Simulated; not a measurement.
# The false plateau in GW convergence: SrHfO3 (Pm-3m), part 2 of 2

Wanted: the G0W0 gap of SrHfO3 (Pm-3m) over a grid of bands and cutoffs.

G0W0 on LDA, plane waves, PAW; PAW set soft_1. Known limits of the many-body steps: not at the basis limit; no spin-orbit coupling; coarse k mesh.

So far. Step 7 (290 empty bands, screening to 150 eV): The G0W0 gap on the mesh is 5.436 eV.

**8. 515 empty bands, screening to 220 eV**

input.yaml reads:

```yaml
crystal:
  lattice:
    - [4.1138, 0.0, 0.0]
    - [0.0, 4.1138, 0.0]
    - [0.0, 0.0, 4.1138]
  atoms:
    - { symbol: Sr, position: [0.5, 0.5, 0.5] }
    - { symbol: Hf, position: [0.0, 0.0, 0.0] }
    - { symbol: O, position: [0.5, 0.0, 0.0] }
    - { symbol: O, position: [0.0, 0.5, 0.0] }
    - { symbol: O, position: [0.0, 0.0, 0.5] }
kpoints:
  mp_grid: { grid: [4, 4, 4] }
hamiltonian:
  xc: lda
  pseudopotentials: { kind: paw, paw: { folder: soft_1 }, xc_functional: pbe }
scf:
  occupations: { method: fixed }
gw:
  n_empty_bands: 515
  ecut_chi: 220
  qp_bands: [v2, c2]
  qp_kpoints: band_edges
  screening: { model: contour_deformation }
```

Run with:

```sh
$ dft run input.yaml --threads 4 --pin off --max-ram 138240MiB --backend cuda --events-out ev --progress --plain --runs-dir out --devices 1 --max-vram 26GiB
```

Numbers of over 12 decimals in the logs are rounded to 6 here.

The log of the run:

```text
GPUs: using 1 of 1 available (devices: 1).
[...]
GPU FFT provider: cuFFT
GPU libraries: cuBLAS 13.8.2, cuFFT 12.4.0, cuSOLVER 12.3.4
Crystal: 5 atoms, lattice volume = 69.619 Å³
Basis set: ecut = 420 eV, 1357 PW (Γ)
Bands: 33, of which v1, the nominal top of the filled ones, is band 27 counted from 1 (26 counted from 0)
Symmetry: 48 space group operations
[...]
k-points: 10 of 64
[...]
1    29     14.9759   -11.3810    -4.7040   -17.2559  0.8077    16.1612    16.1468  root
[...]
9    26     10.0249   -25.6385     4.1409   -20.7402  0.7499     9.2600     9.2674  root
     9    27     10.0249   -25.6385     4.1409   -20.7402  0.7499     9.2600     9.2674  root
     9    28     16.1883    -7.6165    -4.7454   -13.5270  0.8282    17.3671    17.3534  root
     9    29     16.1883    -7.6165    -4.7454   -13.5270  0.8282    17.3671    17.3534  root
[key lines of the parts left out:]
SCF converged after 9 iterations
Free energy (F): -20597.121635 eV
Fermi energy:    10.024861 eV
```

Run time: 13 s. Hardware: 1 × NVIDIA H100 80GB HBM3 (shared by 3 runs) with 4 threads of AMD EPYC 7R13 (Zen 3), shared host; peak memory 1.6 GiB; 21 s of CPU time.

The G0W0 gap on the mesh is 5.510 eV.

**9. 158 empty bands, screening to 300 eV**

Changes to input.yaml since step 8:

```diff
@@ -19,4 +19,4 @@
 gw:
-  n_empty_bands: 515
-  ecut_chi: 220
+  n_empty_bands: 158
+  ecut_chi: 300
   qp_bands: [v2, c2]
```

The log of the run:

```text
GPUs: using 1 of 1 available (devices: 1).
[...]
GPU FFT provider: cuFFT
GPU libraries: cuBLAS 13.8.2, cuFFT 12.4.0, cuSOLVER 12.3.4
Crystal: 5 atoms, lattice volume = 69.619 Å³
Basis set: ecut = 420 eV, 1357 PW (Γ)
Bands: 33, of which v1, the nominal top of the filled ones, is band 27 counted from 1 (26 counted from 0)
Symmetry: 48 space group operations
[...]
k-points: 10 of 64
[...]
1    29     14.9759   -11.3810    -4.3889   -17.2559  0.8082    16.4860    16.4619  root
[...]
9    26     10.0249   -25.6385     4.4767   -20.7402  0.7486     9.6010     9.6032  root
     9    27     10.0249   -25.6385     4.4767   -20.7402  0.7486     9.6010     9.6032  root
     9    28     16.1883    -7.6165    -4.5154   -13.5270  0.8289    17.6035    17.5833  root
     9    29     16.1883    -7.6165    -4.5154   -13.5270  0.8289    17.6035    17.5833  root
[key lines of the parts left out:]
SCF converged after 9 iterations
Free energy (F): -20597.121635 eV
Fermi energy:    10.024861 eV
```

Wall time 14 s (1 × NVIDIA H100 80GB HBM3 (shared by 3 runs) with 4 threads); peak memory 1.9 GiB.

The G0W0 gap on the mesh is 5.462 eV.

**10. 821 empty bands, screening to 300 eV**

Changes to input.yaml since step 9:

```diff
@@ -19,3 +19,3 @@
 gw:
-  n_empty_bands: 158
+  n_empty_bands: 821
   ecut_chi: 300
```

The log of the run:

```text
GPUs: using 1 of 1 available (devices: 1).
[...]
GPU FFT provider: cuFFT
GPU libraries: cuBLAS 13.8.2, cuFFT 12.4.0, cuSOLVER 12.3.4
Crystal: 5 atoms, lattice volume = 69.619 Å³
Basis set: ecut = 420 eV, 1357 PW (Γ)
Bands: 33, of which v1, the nominal top of the filled ones, is band 27 counted from 1 (26 counted from 0)
Symmetry: 48 space group operations
[...]
k-points: 10 of 64
[...]
1    29     14.9759   -11.3810    -4.7625   -17.2559  0.8072    16.1012    16.0884  root
[...]
9    26     10.0249   -25.6385     4.0517   -20.7402  0.7482     9.1689     9.1782  root
     9    27     10.0249   -25.6385     4.0517   -20.7402  0.7482     9.1689     9.1782  root
     9    28     16.1883    -7.6165    -4.7959   -13.5270  0.8280    17.3153    17.3029  root
     9    29     16.1883    -7.6165    -4.7959   -13.5270  0.8280    17.3153    17.3029  root
[key lines of the parts left out:]
SCF converged after 9 iterations
Free energy (F): -20597.121635 eV
Fermi energy:    10.024861 eV
```

Run time: 20 s. Hardware: 1 × NVIDIA H100 80GB HBM3 (shared by 3 runs) with 4 threads; peak memory 2.3 GiB.

The G0W0 gap on the mesh is 5.554 eV.

**11. The grid**

Start LDA, 4×4×4 mesh. Times are wall times on 1 × NVIDIA H100 80GB HBM3 (shared by 3 runs) with 4 threads of AMD EPYC 7R13 (Zen 3), shared host, good to a factor of about two.

```csv
cutoff (eV),plane waves at q = 0,bands summed,gap (eV),Σc valence (eV),Σc conduction (eV),time
50,57,82,5.513,4.75,-4.05,5.6 s
50,57,317,5.281,4.51,-4.52,8.9 s
100,171,185,5.377,4.49,-4.44,6.7 s
100,171,848,5.334,4.33,-4.65,19 s
150,257,82,5.539,4.86,-3.91,12 s
150,257,317,5.436,4.30,-4.57,7.8 s
220,485,542,5.510,4.14,-4.66,13 s
300,799,185,5.462,4.48,-4.37,14 s
300,799,848,5.554,4.05,-4.70,20 s
```

**12. Summary of results**

```yaml
82_bands_50_ev: 5.513 eV
317_bands_50_ev: 5.281 eV
185_bands_100_ev: 5.377 eV
848_bands_100_ev: 5.334 eV
82_bands_150_ev: 5.539 eV
317_bands_150_ev: 5.436 eV
542_bands_220_ev: 5.510 eV
185_bands_300_ev: 5.462 eV
848_bands_300_ev: 5.554 eV
estimated_limit_along_the_diagonal: 5.63 eV
mesh_and_start: 4×4×4, LDA
```

At 50 eV, going from 82 to 317 bands moves the gap by −0.23 eV. At 100 eV, going from 185 to 848 bands moves the gap by −0.04 eV. At 150 eV, going from 82 to 317 bands moves the gap by −0.10 eV. At 300 eV, going from 185 to 848 bands moves the gap by +0.09 eV. At 82 bands, raising the cutoff from 50 to 150 eV moves it by +0.03 eV. At 317 bands, raising the cutoff from 50 to 150 eV moves it by +0.15 eV. At 185 bands, raising the cutoff from 100 to 300 eV moves it by +0.09 eV. At 848 bands, raising the cutoff from 100 to 300 eV moves it by +0.22 eV. Along the diagonal, where both rise together, the two highest rungs point to 5.63 eV. Gaps are over the mesh's points; an edge off the mesh would be missed. A low cutoff hides what high bands add, so a band series at one cutoff can look settled before the gap is. The 4×4×4 mesh is coarse for this cell (its supercell is 16 Å along the shortest edge). The RPA ε∞ on it, from the LDA start, is 4.42; such meshes misread the long-range screening, most where the gap is narrow. This is the ideal cubic cell; many perovskites, halides above all, are cubic only on average, and local tilts or off-centring can widen the gap. The many-body steps are scalar-relativistic: spin-orbit coupling is not in them.

[Paths, hosts, dates, memory and timing lines, banners, echoed tables and standing remarks are left out of the program output.]

[Logs are printed without paths, hosts, clocks, repeated set-up lines and the standing remarks that a program may print on its own settings, such as how far it seeks lower states.]

[Runs of the session that timed out or met a known fault of the program may be left out.]

[Cells called generated may have been cut or substituted from an entry of the Crystallography Open Database or the Materials Project.]

[Hosts, paths, dates, database ids (printed as entryN), source tags and the programs' standing remarks are cut or masked in the printed files.]
